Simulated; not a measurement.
**CsCo2S2: parallel and opposed starts**

Aim: find out whether CsCo2S2 carries moments, and which collinear order costs least.

Calculated with an electronic-structure code; PBEsol with U = 3.5 eV on Co d; plane-wave spin-polarised DFT, collinear, default PAW files, self-consistent single point.

Most raw output is cut from this account.

In doubt: couplings from runs with rigid moments are approximate, which bears on exchange couplings and what follows from them.

## 1. The starting structure

Symmetry: I4/mmm, No. 139, tetragonal system. Conventional cell: a = 3.766 Å, b = 3.766 Å, c = 14.736 Å, α = 90.00°, β = 90.00°, γ = 90.00°. Nearest to Cs lie 8 S at 3.52 Å and 4 Cs at 3.77 Å. Nearest to Co lie 4 S at 2.33 Å. Nearest to S lie 4 Co at 2.33 Å and 4 Cs at 3.52 Å. Farther neighbours and most contacts between anions are not listed.

## 2. Order 1, typed as ferro ++

The density is converged from the given moments; the state reached depends on that start.

All moments start parallel, the simplest order.

File input.yaml:

```yaml
crystal:
  lattice:
    - [-1.8828744169, 1.8828744169, 7.3679823792]
    - [1.8828744169, -1.8828744169, 7.3679823792]
    - [1.8828744169, 1.8828744169, -7.3679823792]
  atoms:
    - { symbol: Cs, position: [0.0, 0.0, 0.0] }
    - { symbol: Co, position: [0.75, 0.25, 0.5], spin: 3.0 }
    - { symbol: Co, position: [0.25, 0.75, 0.5], spin: 3.0 }
    - { symbol: S, position: [0.34345614, 0.34345614, 0.0] }
    - { symbol: S, position: [0.65654386, 0.65654386, 0.0] }
magnetization:
  spin_polarized: true
kpoints:
  mp_grid: { grid: [12, 12, 12] }
hamiltonian:
  xc: pbesol
  hubbard:
    sites: [{ species: Co, l: d, u_eff: 3.5 }]
    projectors: ortho-atomic
scf:
  occupations: { method: fermi_dirac, width: 0.1 }
checkpoint:
  write: ground.run
  compress: false
  write_wavefunctions: false
  write_every: 100000
```

Launch:

```console
dft run input.yaml --threads 4 --pin off --max-ram 8192MiB --backend cpu --events-out ev --progress --plain --runs-dir out
```

Wall time 5.4 min (4 threads of Arm Neoverse V2, shared host); peak memory 4.1 GiB; 21 min of CPU time.

Site moment by atom:

| atom | site moment (μB) |
| --- | --- |
| Cs1 | 0.01 |
| Co2 | 2.21 |
| Co3 | 2.08 |
| S4 | 0.14 |
| S5 | 0.14 |

The run ends ferromagnetic, with moments up to 2.21 μB.

## 3. Run 2 (antiferro +−)

Now an order with opposed moments, at the same cutoff and smearing.

The shells start from the occupation matrices of the lowest run so far, in the hope that the orders share one orbital state.

File input.yaml:

```yaml
crystal:
  lattice:
    - [-1.8828744169, 1.8828744169, 7.3679823792]
    - [1.8828744169, -1.8828744169, 7.3679823792]
    - [1.8828744169, 1.8828744169, -7.3679823792]
  atoms:
    - { symbol: Cs, position: [0.0, 0.0, 0.0] }
    - { symbol: Co, position: [0.75, 0.25, 0.5], spin: 3.0 }
    - { symbol: Co, position: [0.25, 0.75, 0.5], spin: -3.0 }
    - { symbol: S, position: [0.34345614, 0.34345614, 0.0] }
    - { symbol: S, position: [0.65654386, 0.65654386, 0.0] }
magnetization:
  spin_polarized: true
kpoints:
  mp_grid: { grid: [12, 12, 12] }
hamiltonian:
  xc: pbesol
  hubbard:
    occupation_matrices:
      a1_more:
        matrix:
          - [0.9892, 0.0, 0.0, 0.0, 0.0]
          - [0.0, 0.985, 0.0, 0.0, 0.0]
          - [0.0, 0.0, 0.985, 0.0, 0.0]
          - [0.0, 0.0, 0.0, 0.9835, 0.0]
          - [0.0, 0.0, 0.0, 0.0, 0.9915]
      a1_less:
        matrix:
          - [0.933, 0.0, 0.0, 0.0, 0.0]
          - [0.0, 0.3128, 0.0, 0.0, 0.0]
          - [0.0, 0.0, 0.3128, 0.0, 0.0]
          - [0.0, 0.0, 0.0, 0.9477, 0.0]
          - [0.0, 0.0, 0.0, 0.0, 0.2258]
      a2_more:
        matrix:
          - [0.9877, 0.0, 0.0, 0.0, 0.0]
          - [0.0, 0.9837, 0.0, 0.0, 0.0]
          - [0.0, 0.0, 0.9837, 0.0, 0.0]
          - [0.0, 0.0, 0.0, 0.9792, 0.0]
          - [0.0, 0.0, 0.0, 0.0, 0.9848]
      a2_less:
        matrix:
          - [0.9397, 0.0, 0.0, 0.0, 0.0]
          - [0.0, 0.1647, 0.0, 0.0, 0.0]
          - [0.0, 0.0, 0.1647, 0.0, 0.0]
          - [0.0, 0.0, 0.0, 0.8597, 0.0]
          - [0.0, 0.0, 0.0, 0.0, 0.7117]
    sites:
      - { site: 1, l: d, u_eff: 3.5, starting_ns: [{ spin: up, occupation_matrix: a1_more }, { spin: down, occupation_matrix: a1_less }] }
      - { site: 2, l: d, u_eff: 3.5, starting_ns: [{ spin: up, occupation_matrix: a2_less }, { spin: down, occupation_matrix: a2_more }] }
    projectors: ortho-atomic
scf:
  occupations: { method: fermi_dirac, width: 0.1 }
  lower_state_search: "off"
checkpoint:
  write: ground.run
  compress: false
  write_wavefunctions: false
  write_every: 100000
```

Wall time 60 s (4 threads); peak memory 1.2 GiB; 3.9 min of CPU time.

Site moment by atom:

```
atom  site moment (μB)
 Cs1              0.01
 Co2              2.22
 Co3             -1.55
  S4              0.07
  S5              0.07
```

The run ends ferrimagnetic, with moments up to 2.22 μB, 39.7 meV an atom above the first run in free energy.

## 4. Start 3: antiferro q=(0,1/2,0) +−+−

Wavevectors q are in fractions of the reciprocal vectors of the first cell as typed.

To compare like with like, the orbital state of the lowest run so far is carried over.

The cell is doubled to 10 atoms to hold this order.

File input.yaml:

```yaml
crystal:
  lattice:
    - [-1.8828744169, 1.8828744169, 7.3679823792]
    - [3.7657488338, -3.7657488338, 14.7359647584]
    - [1.8828744169, 1.8828744169, -7.3679823792]
  atoms:
    - { symbol: Cs, position: [0.0, 0.0, 0.0] }
    - { symbol: Cs, position: [0.0, 0.5, 0.0] }
    - { symbol: Co, position: [0.75, 0.125, 0.5], spin: 3.0 }
    - { symbol: Co, position: [0.75, 0.625, 0.5], spin: -3.0 }
    - { symbol: Co, position: [0.25, 0.375, 0.5], spin: 3.0 }
    - { symbol: Co, position: [0.25, 0.875, 0.5], spin: -3.0 }
    - { symbol: S, position: [0.34345614, 0.17172807, 0.0] }
    - { symbol: S, position: [0.34345614, 0.67172807, 0.0] }
    - { symbol: S, position: [0.65654386, 0.32827193, 0.0] }
    - { symbol: S, position: [0.65654386, 0.82827193, 0.0] }
magnetization:
  spin_polarized: true
kpoints:
  mp_grid: { grid: [12, 6, 12] }
hamiltonian:
  xc: pbesol
  hubbard:
    occupation_matrices:
      a1_more:
        matrix:
          - [0.9892, 0.0, 0.0, 0.0, 0.0]
          - [0.0, 0.985, 0.0, 0.0, 0.0]
          - [0.0, 0.0, 0.985, 0.0, 0.0]
          - [0.0, 0.0, 0.0, 0.9835, 0.0]
          - [0.0, 0.0, 0.0, 0.0, 0.9915]
      a1_less:
        matrix:
          - [0.933, 0.0, 0.0, 0.0, 0.0]
          - [0.0, 0.3128, 0.0, 0.0, 0.0]
          - [0.0, 0.0, 0.3128, 0.0, 0.0]
          - [0.0, 0.0, 0.0, 0.9477, 0.0]
          - [0.0, 0.0, 0.0, 0.0, 0.2258]
      a2_more:
        matrix:
          - [0.9877, 0.0, 0.0, 0.0, 0.0]
          - [0.0, 0.9837, 0.0, 0.0, 0.0]
          - [0.0, 0.0, 0.9837, 0.0, 0.0]
          - [0.0, 0.0, 0.0, 0.9792, 0.0]
          - [0.0, 0.0, 0.0, 0.0, 0.9848]
      a2_less:
        matrix:
          - [0.9397, 0.0, 0.0, 0.0, 0.0]
          - [0.0, 0.1647, 0.0, 0.0, 0.0]
          - [0.0, 0.0, 0.1647, 0.0, 0.0]
          - [0.0, 0.0, 0.0, 0.8597, 0.0]
          - [0.0, 0.0, 0.0, 0.0, 0.7117]
    sites:
      - { site: 2, l: d, u_eff: 3.5, starting_ns: [{ spin: up, occupation_matrix: a1_more }, { spin: down, occupation_matrix: a1_less }] }
      - { site: 3, l: d, u_eff: 3.5, starting_ns: [{ spin: up, occupation_matrix: a1_less }, { spin: down, occupation_matrix: a1_more }] }
      - { site: 4, l: d, u_eff: 3.5, starting_ns: [{ spin: up, occupation_matrix: a2_more }, { spin: down, occupation_matrix: a2_less }] }
      - { site: 5, l: d, u_eff: 3.5, starting_ns: [{ spin: up, occupation_matrix: a2_less }, { spin: down, occupation_matrix: a2_more }] }
    projectors: ortho-atomic
scf:
  occupations: { method: fermi_dirac, width: 0.1 }
  lower_state_search: "off"
checkpoint:
  write: ground.run
  compress: false
  write_wavefunctions: false
  write_every: 100000
```

It took 4 min on 4 threads; peak memory 4.6 GiB.

Site moment by atom:

| atom | site moment (μB) |
| --- | --- |
| Cs1 | -0.01 |
| Cs2 | 0.01 |
| Co3 | 2.17 |
| Co4 | -2.17 |
| Co5 | 1.89 |
| Co6 | -1.89 |
| S7 | 0.08 |
| S8 | -0.08 |
| S9 | 0.04 |
| S10 | -0.04 |

The program warns that the typed orbital occupations were not kept in this run.

The run ends antiferromagnetic, with moments up to 2.17 μB, 10.3 meV an atom below the first run in free energy.

## 5. Run 4 (antiferro q=(0,0,1/2) +−+−)

The shells start from the occupation matrices of the lowest run so far, in the hope that the orders share one orbital state.

The cell is doubled to 10 atoms to hold this order.

This run holds the same structure in another cell (b 15.669 → 7.834 Å, c 7.834 → 15.669 Å).

File input.yaml:

```yaml
crystal:
  lattice:
    - [-1.8828744169, 1.8828744169, 7.3679823792]
    - [1.8828744169, -1.8828744169, 7.3679823792]
    - [3.7657488338, 3.7657488338, -14.7359647584]
  atoms:
    - { symbol: Cs, position: [0.0, 0.0, 0.0] }
    - { symbol: Cs, position: [0.0, 0.0, 0.5] }
    - { symbol: Co, position: [0.75, 0.25, 0.25], spin: 3.0 }
    - { symbol: Co, position: [0.75, 0.25, 0.75], spin: -3.0 }
    - { symbol: Co, position: [0.25, 0.75, 0.25], spin: 3.0 }
    - { symbol: Co, position: [0.25, 0.75, 0.75], spin: -3.0 }
    - { symbol: S, position: [0.34345614, 0.34345614, 0.0] }
    - { symbol: S, position: [0.34345614, 0.34345614, 0.5] }
    - { symbol: S, position: [0.65654386, 0.65654386, 0.0] }
    - { symbol: S, position: [0.65654386, 0.65654386, 0.5] }
magnetization:
  spin_polarized: true
kpoints:
  mp_grid: { grid: [12, 12, 6] }
hamiltonian:
  xc: pbesol
  hubbard:
    occupation_matrices:
      a1_more:
        matrix:
          - [0.9831, 0.0044, 0.0, 0.002, 0.0]
          - [0.0044, 0.9824, 0.0, -0.0022, 0.0]
          - [0.0, 0.0, 0.9843, 0.0, 0.003]
          - [0.002, -0.0022, 0.0, 0.9802, 0.0]
          - [0.0, 0.0, 0.003, 0.0, 0.9859]
      a1_less:
        matrix:
          - [0.9481, -0.1201, 0.0, 0.0092, 0.0]
          - [-0.1201, 0.2772, 0.0, 0.0711, 0.0]
          - [0.0, 0.0, 0.2631, 0.0, 0.0881]
          - [0.0092, 0.0711, 0.0, 0.9604, 0.0]
          - [0.0, 0.0, 0.0881, 0.0, 0.2728]
      a2_more:
        matrix:
          - [0.9735, 0.006, 0.0, -0.0005, 0.0]
          - [0.006, 0.9751, 0.0, 0.0057, 0.0]
          - [0.0, 0.0, 0.9794, 0.0, 0.0039]
          - [-0.0005, 0.0057, 0.0, 0.9684, 0.0]
          - [0.0, 0.0, 0.0039, 0.0, 0.9694]
      a2_less:
        matrix:
          - [0.9132, 0.087, 0.0, 0.0648, 0.0]
          - [0.087, 0.3038, 0.0, -0.3212, 0.0]
          - [0.0, 0.0, 0.2871, 0.0, 0.2892]
          - [0.0648, -0.3212, 0.0, 0.7636, 0.0]
          - [0.0, 0.0, 0.2892, 0.0, 0.6598]
    sites:
      - { site: 2, l: d, u_eff: 3.5, starting_ns: [{ spin: up, occupation_matrix: a1_more }, { spin: down, occupation_matrix: a1_less }] }
      - { site: 3, l: d, u_eff: 3.5, starting_ns: [{ spin: up, occupation_matrix: a1_less }, { spin: down, occupation_matrix: a1_more }] }
      - { site: 4, l: d, u_eff: 3.5, starting_ns: [{ spin: up, occupation_matrix: a2_more }, { spin: down, occupation_matrix: a2_less }] }
      - { site: 5, l: d, u_eff: 3.5, starting_ns: [{ spin: up, occupation_matrix: a2_less }, { spin: down, occupation_matrix: a2_more }] }
    projectors: ortho-atomic
scf:
  occupations: { method: fermi_dirac, width: 0.1 }
  lower_state_search: "off"
checkpoint:
  write: ground.run
  compress: false
  write_wavefunctions: false
  write_every: 100000
```

Elapsed: 5 min, on 4 threads; peak memory 7 GiB.

Residual by cycle:

cycle, log10 residual and a bar from the least value:
```
        1        0.9 ##############################
        3        0.4 ##########################
        4       -0.4 #####################
        6       -1.6 #############
        8       -3.1 ##
        9       -2.7 #####
       11       -2.8 ####
       12       -2.0 ##########
       14       -2.3 ########
       16       -3.0 ###
       17       -3.3 #
       19       -3.4
```

The run was cut off at its time limit.

After 19 cycles the residual stands at 4.0e-4.

The program's message: “Error: SIGTERM received: cancelled by the caller after 19 completed SCF iterations”

## 6. Order 5, typed as ferro ++

The same order again, its shells started from the orbital state of the lowest run.

File input.yaml:

```yaml
crystal:
  lattice:
    - [-1.8828744169, 1.8828744169, 7.3679823792]
    - [1.8828744169, -1.8828744169, 7.3679823792]
    - [1.8828744169, 1.8828744169, -7.3679823792]
  atoms:
    - { symbol: Cs, position: [0.0, 0.0, 0.0] }
    - { symbol: Co, position: [0.75, 0.25, 0.5], spin: 3.0 }
    - { symbol: Co, position: [0.25, 0.75, 0.5], spin: 3.0 }
    - { symbol: S, position: [0.34345614, 0.34345614, 0.0] }
    - { symbol: S, position: [0.65654386, 0.65654386, 0.0] }
magnetization:
  spin_polarized: true
kpoints:
  mp_grid: { grid: [12, 12, 12] }
hamiltonian:
  xc: pbesol
  hubbard:
    occupation_matrices:
      a1_more:
        matrix:
          - [0.9831, 0.0044, 0.0, 0.002, 0.0]
          - [0.0044, 0.9824, 0.0, -0.0022, 0.0]
          - [0.0, 0.0, 0.9843, 0.0, 0.003]
          - [0.002, -0.0022, 0.0, 0.9802, 0.0]
          - [0.0, 0.0, 0.003, 0.0, 0.9859]
      a1_less:
        matrix:
          - [0.9481, -0.1201, 0.0, 0.0092, 0.0]
          - [-0.1201, 0.2772, 0.0, 0.0711, 0.0]
          - [0.0, 0.0, 0.2631, 0.0, 0.0881]
          - [0.0092, 0.0711, 0.0, 0.9604, 0.0]
          - [0.0, 0.0, 0.0881, 0.0, 0.2728]
      a2_more:
        matrix:
          - [0.9735, 0.006, 0.0, -0.0005, 0.0]
          - [0.006, 0.9751, 0.0, 0.0057, 0.0]
          - [0.0, 0.0, 0.9794, 0.0, 0.0039]
          - [-0.0005, 0.0057, 0.0, 0.9684, 0.0]
          - [0.0, 0.0, 0.0039, 0.0, 0.9694]
      a2_less:
        matrix:
          - [0.9132, 0.087, 0.0, 0.0648, 0.0]
          - [0.087, 0.3038, 0.0, -0.3212, 0.0]
          - [0.0, 0.0, 0.2871, 0.0, 0.2892]
          - [0.0648, -0.3212, 0.0, 0.7636, 0.0]
          - [0.0, 0.0, 0.2892, 0.0, 0.6598]
    sites:
      - { site: 1, l: d, u_eff: 3.5, starting_ns: [{ spin: up, occupation_matrix: a1_more }, { spin: down, occupation_matrix: a1_less }] }
      - { site: 2, l: d, u_eff: 3.5, starting_ns: [{ spin: up, occupation_matrix: a2_more }, { spin: down, occupation_matrix: a2_less }] }
    projectors: ortho-atomic
scf:
  occupations: { method: fermi_dirac, width: 0.1 }
  lower_state_search: "off"
checkpoint:
  write: ground.run
  compress: false
  write_wavefunctions: false
  write_every: 100000
```

Wall time 4.2 min (4 threads); peak memory 2.8 GiB.

Residual by cycle:

cycle, log10 residual and a bar from the least value:
```
        1        0.5 ##############################
        4       -0.2 ###########################
        7       -1.9 ####################
        9       -3.2 ###############
       12       -2.0 ###################
       15       -3.5 ##############
       18       -3.6 #############
       21       -4.4 ##########
       24       -6.3 ##
       26       -5.6 #####
       29       -6.8 
       32       -5.3 ######
```

The run was cut off at its time limit.

After 32 cycles the residual stands at 4.5e-6.

## 7. Start 6: antiferro +−

The same order again, its shells started from the orbital state of the lowest run.

input.yaml, as its differences from that of step 6:

```diff
@@ -8,3 +8,3 @@
     - { symbol: Co, position: [0.75, 0.25, 0.5], spin: 3.0 }
-    - { symbol: Co, position: [0.25, 0.75, 0.5], spin: 3.0 }
+    - { symbol: Co, position: [0.25, 0.75, 0.5], spin: -3.0 }
     - { symbol: S, position: [0.34345614, 0.34345614, 0.0] }
@@ -49,3 +49,3 @@
       - { site: 1, l: d, u_eff: 3.5, starting_ns: [{ spin: up, occupation_matrix: a1_more }, { spin: down, occupation_matrix: a1_less }] }
-      - { site: 2, l: d, u_eff: 3.5, starting_ns: [{ spin: up, occupation_matrix: a2_more }, { spin: down, occupation_matrix: a2_less }] }
+      - { site: 2, l: d, u_eff: 3.5, starting_ns: [{ spin: up, occupation_matrix: a2_less }, { spin: down, occupation_matrix: a2_more }] }
     projectors: ortho-atomic
```

It took 4.2 min on 4 threads; peak memory 2.9 GiB.

Residual by cycle:

cycle, log10 residual and a bar from the least value:
```
        1        0.7 ##############################
        4       -0.2 ###########################
        7       -1.9 #####################
       10       -2.0 #####################
       13       -2.7 ##################
       16       -3.9 ##############
       18       -3.8 ##############
       21       -4.0 #############
       24       -4.4 ############
       27       -5.9 #######
       30       -5.4 #########
       33       -7.9
```

The run was cut off at its time limit.

After 33 cycles the residual stands at 1.4e-8.

The program's message: “Error: SIGTERM received: cancelled by the caller after 33 completed SCF iterations”

## 8. Ranking

Lowest of the starts tried; no proof of the ground state. Ranking, by row:

```
               typed order        final state  order kept  energy over the lowest (meV an atom)  energy (meV a magnetic atom)  largest moment (μB)  net moment (μB a cell)  atoms
antiferro q=(0,1/2,0) +-+-  antiferromagnetic         yes                                     0                             0                2.165                       0     10
                  ferro ++      ferromagnetic         yes                                 10.34                         25.85                2.207                   4.878      5
              antiferro +-      ferrimagnetic         yes                                 50.03                         125.1                2.221                   0.844      5
```

## 9. Check by the couplings

Couplings from a run on the lowest state (rigid moments), for some of the shells:

| pair | distance (Å) | mean J (meV) | range within the shell (meV) |
| --- | --- | --- | --- |
| Co–Co | 2.66 | 6.39 | 31 |
| Co–Co | 3.77 | -3.35 | 8.5 |
| Co–Co | 5.33 | -0.305 | 1.1 |
| Co–Co | 5.95 | -0.157 | 1.3 |
| Co–Co | 7.37 | -0.0128 | 0 |
| Co–Co | 7.53 | -2.7e-4 | 0.25 |
| Co–Co | 7.83 | -0.00929 | 0.023 |
| Co–Co | 7.99 | -0.0118 | 0.019 |

With E = −Σ J e·e over ordered pairs, summed pair by pair out to 10.65 Å, the orders cost (meV a magnetic atom):

| typed order | self-consistent | from the couplings |
| --- | --- | --- |
| antiferro q=(0,1/2,0) +-+- | 0.0 | 0.0 |
| ferro ++ | 25.8 | 46.8 |
| antiferro +- | 125.1 | 95.1 |

## 10. What came out

| Quantity | Value |
| --- | --- |
| lowest state found | antiferromagnetic (typed antiferro q=(0,1/2,0) +−+−) |
| largest site moment in that state | 2.17 μB |
| net moment a cell in that state | 0 μB |
| next state | ferromagnetic, 25.8 meV a magnetic atom higher |

**Reading.** Of the runs that finished, the antiferromagnetic state from the start «antiferro q=(0,1/2,0) +−+−» lies lowest, with moments up to 2.17 μB, 26 meV a magnetic atom below the next, a ferromagnetic state. Some runs did not keep the orbital occupations they were started from; how far that moves their energies was not tested. The couplings rank the orders as the self-consistent runs do; the largest miss is 30.0 meV, on an order at 125 meV. Not in the ranking, since the run did not finish: «antiferro q=(0,0,1/2) +−+−». These are free energies at a smearing of 0.1 eV.

To bear in mind: Only free energies at a smearing of 0.1 eV are compared; with states at the Fermi level the differences shift at zero width. Only the starts of this study were tried; further patterns, canted and longer-period orders are not in the ranking. The cell is a computed entry of a database, at its computed volume; whether it is the phase that this substance takes at low temperature was not checked, so the results belong to this structure alone. The program's own search for lower states was off in the run that this rests on.

[Logs and program files are shortened in this print: banners, set-up blocks, solver, clock and traceback lines can be left out without a mark of their own.]

[Logs are printed without paths, hosts, clocks, repeated set-up lines and the standing remarks that a program may print on its own settings, such as how far it seeks lower states.]

[Hosts, paths, dates, database ids (printed as entryN), source tags and the programs' standing remarks are cut or masked in the printed files.]

[Where a cell is said to come from a database of computed structures, the database is the Materials Project.]
